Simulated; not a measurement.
# MnPd: parallel and opposed starts, part 2 of 2

Wanted: the moments of MnPd and the energy of each order that was tried.

Plane-wave spin-polarised DFT; first run at PBE; each input names its own settings.

So far, largest site moment (μB): step 2 (order 1, typed as ferro +) 3.88; step 3 (start 2: antiferro q=(1/2,1/2,1/2) +−) 3.82; step 4 (start 3: antiferro q=(1/2,1/2,0) +−) 3.83; step 5 (order 4, typed as antiferro q=(0,1/2,1/2) +−) 3.85.

### Step 6. Order 5, typed as antiferro q=(0,1/2,0) +−

Level of this step: PBE; plane-wave spin-polarised DFT, collinear, default PAW files, self-consistent single point.

The cell is doubled to 4 atoms to hold this order.

This run holds the same structure in another cell (c 4.597 → 3.585 Å, α 51.3 → 90.0°).

The input, input.yaml:

```yaml
crystal:
  lattice:
    - [2.877, 0.0, 0.0]
    - [0.0, 5.754, 0.0]
    - [0.0, 0.0, 3.585]
  atoms:
    - { symbol: Mn, position: [0.0, 0.0, 0.0], spin: 3.5 }
    - { symbol: Mn, position: [0.0, 0.5, 0.0], spin: -3.5 }
    - { symbol: Pd, position: [0.5, 0.25, 0.5] }
    - { symbol: Pd, position: [0.5, 0.75, 0.5] }
magnetization:
  spin_polarized: true
kpoints:
  mp_grid: { grid: [14, 7, 10] }
hamiltonian:
  xc: pbe
scf:
  occupations: { method: fermi_dirac, width: 0.1 }
  lower_state_search: "off"
checkpoint:
  write: ground.run
  compress: false
  write_wavefunctions: false
  write_every: 100000
```

The run is started by

```console
$ dft run input.yaml --threads 2 --pin off --max-ram 5120MiB --backend cpu --events-out ev --progress --plain --runs-dir out
```

Numbers of over 12 decimals in the logs are rounded to 6 here.

What it wrote:

```text
[...]
Crystal: 4 atoms, lattice volume = 59.347 Å³
Basis set: ecut = 420 eV, 1157 PW (Γ)
Bands: 44, of which v1, the nominal top of the filled ones, is band 33 counted from 1 (32 counted from 0)
Symmetry: 8 space group operations
[...]
k-points: 192 of 980
[...]
Starting moments: Σ|m| = 7 μB on 2 of 4 sites
[...]
Absolute magnetization: 8.2410 μB (∫|ρ↑−ρ↓|, with the PAW one-centre terms)
[...]
Per-site moments (μB) at R_I (Å): [(3.836332, 1.118447), (-3.836332, 1.118447), (2.525217625716026e-17, 1.118447), (-1.3257325272901031e-17, 1.118447)]
Free energy (F): -21744.270318 eV
[...]
Internal energy: -21744.213246 eV  (E = F + TS)
E sigma→0 (E₀):  -21744.241782 eV
Entropy (-TS):   -0.057071 eV (-14.268 meV/atom)
Fermi energy:    17.418857 eV
[...]
[key lines of the parts left out:]
SCF converged after 13 iterations
Magnetization: 0.0000 μB (33.0000 up, 33.0000 down)
```

The job ended after 9.3 s (2 threads of Intel Xeon Platinum 8488C (Sapphire Rapids), shared host; peak memory 0.81 GiB).

The run ends antiferromagnetic, with moments up to 3.84 μB, 62.7 meV an atom below the first run in free energy.

### Step 7. Run 6 (antiferro q=(0,0,1/2) +−)

This order needs a doubled cell of 4 atoms.

This run holds the same structure in another cell (b 5.754 → 2.877 Å, c 3.585 → 7.170 Å).

input.yaml, the sections that differ from step 6:

```yaml
crystal:
  lattice:
    - [2.877, 0.0, 0.0]
    - [0.0, 2.877, 0.0]
    - [0.0, 0.0, 7.17]
  atoms:
    - { symbol: Mn, position: [0.0, 0.0, 0.0], spin: 3.5 }
    - { symbol: Mn, position: [0.0, 0.0, 0.5], spin: -3.5 }
    - { symbol: Pd, position: [0.5, 0.5, 0.25] }
    - { symbol: Pd, position: [0.5, 0.5, 0.75] }
kpoints:
  mp_grid: { grid: [14, 14, 5] }
# magnetization, hamiltonian, scf, checkpoint: as in step 6
```

What it wrote:

```text
[...]
Crystal: 4 atoms, lattice volume = 59.347 Å³
Basis set: ecut = 420 eV, 1155 PW (Γ)
Bands: 44, of which v1, the nominal top of the filled ones, is band 33 counted from 1 (32 counted from 0)
Symmetry: 16 space group operations
[...]
k-points: 108 of 980
[...]
Starting moments: Σ|m| = 7 μB on 2 of 4 sites
[...]
Absolute magnetization: 8.3380 μB (∫|ρ↑−ρ↓|, with the PAW one-centre terms)
[...]
Per-site moments (μB) at R_I (Å): [(3.869566, 1.118447), (-3.869566, 1.118447), (-2.087878231617912e-16, 1.118447), (2.33654512715428e-16, 1.118447)]
Free energy (F): -21743.997373 eV
[...]
Internal energy: -21743.907220 eV  (E = F + TS)
E sigma→0 (E₀):  -21743.952296 eV
Entropy (-TS):   -0.090154 eV (-22.538 meV/atom)
Fermi energy:    17.502905 eV
[...]
[key lines of the parts left out:]
SCF converged after 13 iterations
Magnetization: 0.0000 μB (33.0000 up, 33.0000 down)
```

Elapsed: 5.3 s, on 2 threads; peak memory 0.62 GiB.

The run ends antiferromagnetic, with moments up to 3.87 μB, 5.54 meV an atom above the first run in free energy.

### Step 8. Energies of the orders

Lowest of the starts tried; no proof of the ground state. Ranking, by row:

| typed order | final state | order kept | energy over the lowest (meV an atom) | energy (meV a magnetic atom) | largest moment (μB) | net moment (μB a cell) | atoms |
| --- | --- | --- | --- | --- | --- | --- | --- |
| antiferro q=(1/2,1/2,0) +- | antiferromagnetic | yes | 0 | 0 | 3.834 | 0 | 4 |
| antiferro q=(1/2,1/2,1/2) +- | antiferromagnetic | yes | 45.49 | 90.99 | 3.82 | 0 | 4 |
| antiferro q=(0,1/2,0) +- | antiferromagnetic | yes | 70.76 | 141.5 | 3.836 | 0 | 4 |
| antiferro q=(0,1/2,1/2) +- | antiferromagnetic | yes | 124.7 | 249.4 | 3.848 | 0 | 4 |
| ferro + | ferromagnetic | yes | 133.5 | 266.9 | 3.879 | 4.343 | 2 |
| antiferro q=(0,0,1/2) +- | antiferromagnetic | yes | 139 | 278 | 3.87 | 0 | 4 |

### Step 9. Check by the couplings

Couplings from a run on the lowest state (constrained moments), the nearest shells, then any above a tenth of the largest J:

| pair | distance (Å) | mean J (meV) | range within the shell (meV) |
| --- | --- | --- | --- |
| Mn–Mn | 2.88 | -22.8 | 0 |
| Mn–Mn | 3.58 | 12.8 | 0 |
| Mn–Mn | 4.07 | 3.58 | 0 |
| Mn–Mn | 4.60 | -2.67 | 0 |
| Mn–Mn | 5.42 | -2.60 | 0 |
| Mn–Mn | 5.75 | 2.72 | 0 |
| Mn–Mn | 6.43 | 0.0848 | 0 |
| Mn–Mn | 6.78 | 0.705 | 0 |

With E = −Σ J e·e over ordered pairs, summed pair by pair out to 11.13 Å, the orders cost (meV a magnetic atom):

| typed order | self-consistent | from the couplings |
| --- | --- | --- |
| antiferro q=(1/2,1/2,0) +- | 0.0 | 0.0 |
| antiferro q=(1/2,1/2,1/2) +- | 91.0 | 70.3 |
| antiferro q=(0,1/2,0) +- | 141.5 | 110.2 |
| antiferro q=(0,1/2,1/2) +- | 249.4 | 208.9 |
| ferro + | 266.9 | 234.7 |
| antiferro q=(0,0,1/2) +- | 278.0 | 210.7 |

### Step 10. Summary of results

- lowest state found: antiferromagnetic (typed antiferro q=(1/2,1/2,0) +−)
- largest site moment in that state: 3.83 μB
- net moment a cell in that state: 0 μB
- next state: antiferromagnetic, 91.0 meV a magnetic atom higher

**Reading.** Of the runs that finished, the antiferromagnetic state from the start «antiferro q=(1/2,1/2,0) +−» lies lowest, with moments up to 3.83 μB, 91 meV a magnetic atom below the next, another antiferromagnetic state. The moments on Mn change by no more than 2 % between the orders, so they keep their size. The couplings rank the orders otherwise than the self-consistent runs; why was not tested.

**Limits.** The k meshes of the cells are not all equivalent, which blurs small differences. Only free energies at a smearing of 0.1 eV are compared; with states at the Fermi level the differences shift at zero width. Only 6 distinct collinear end states were compared; further patterns, canted and longer-period orders are not in the ranking. The cell is a database entry; whether it is the phase that this substance takes at low temperature was not checked, so the results belong to this structure alone. The program's own search for lower states was off in the run that this rests on.

[Logs and program files are shortened in this print: banners, set-up blocks, solver, clock and traceback lines can be left out without a mark of their own.]

[Logs are printed without paths, hosts, clocks, repeated set-up lines and the standing remarks that a program may print on its own settings, such as how far it seeks lower states.]

[Hosts, paths, dates, database ids (printed as entryN), source tags and the programs' standing remarks are cut or masked in the printed files.]

[Where a cell is said to come from a database of computed structures, the database is the Materials Project.]
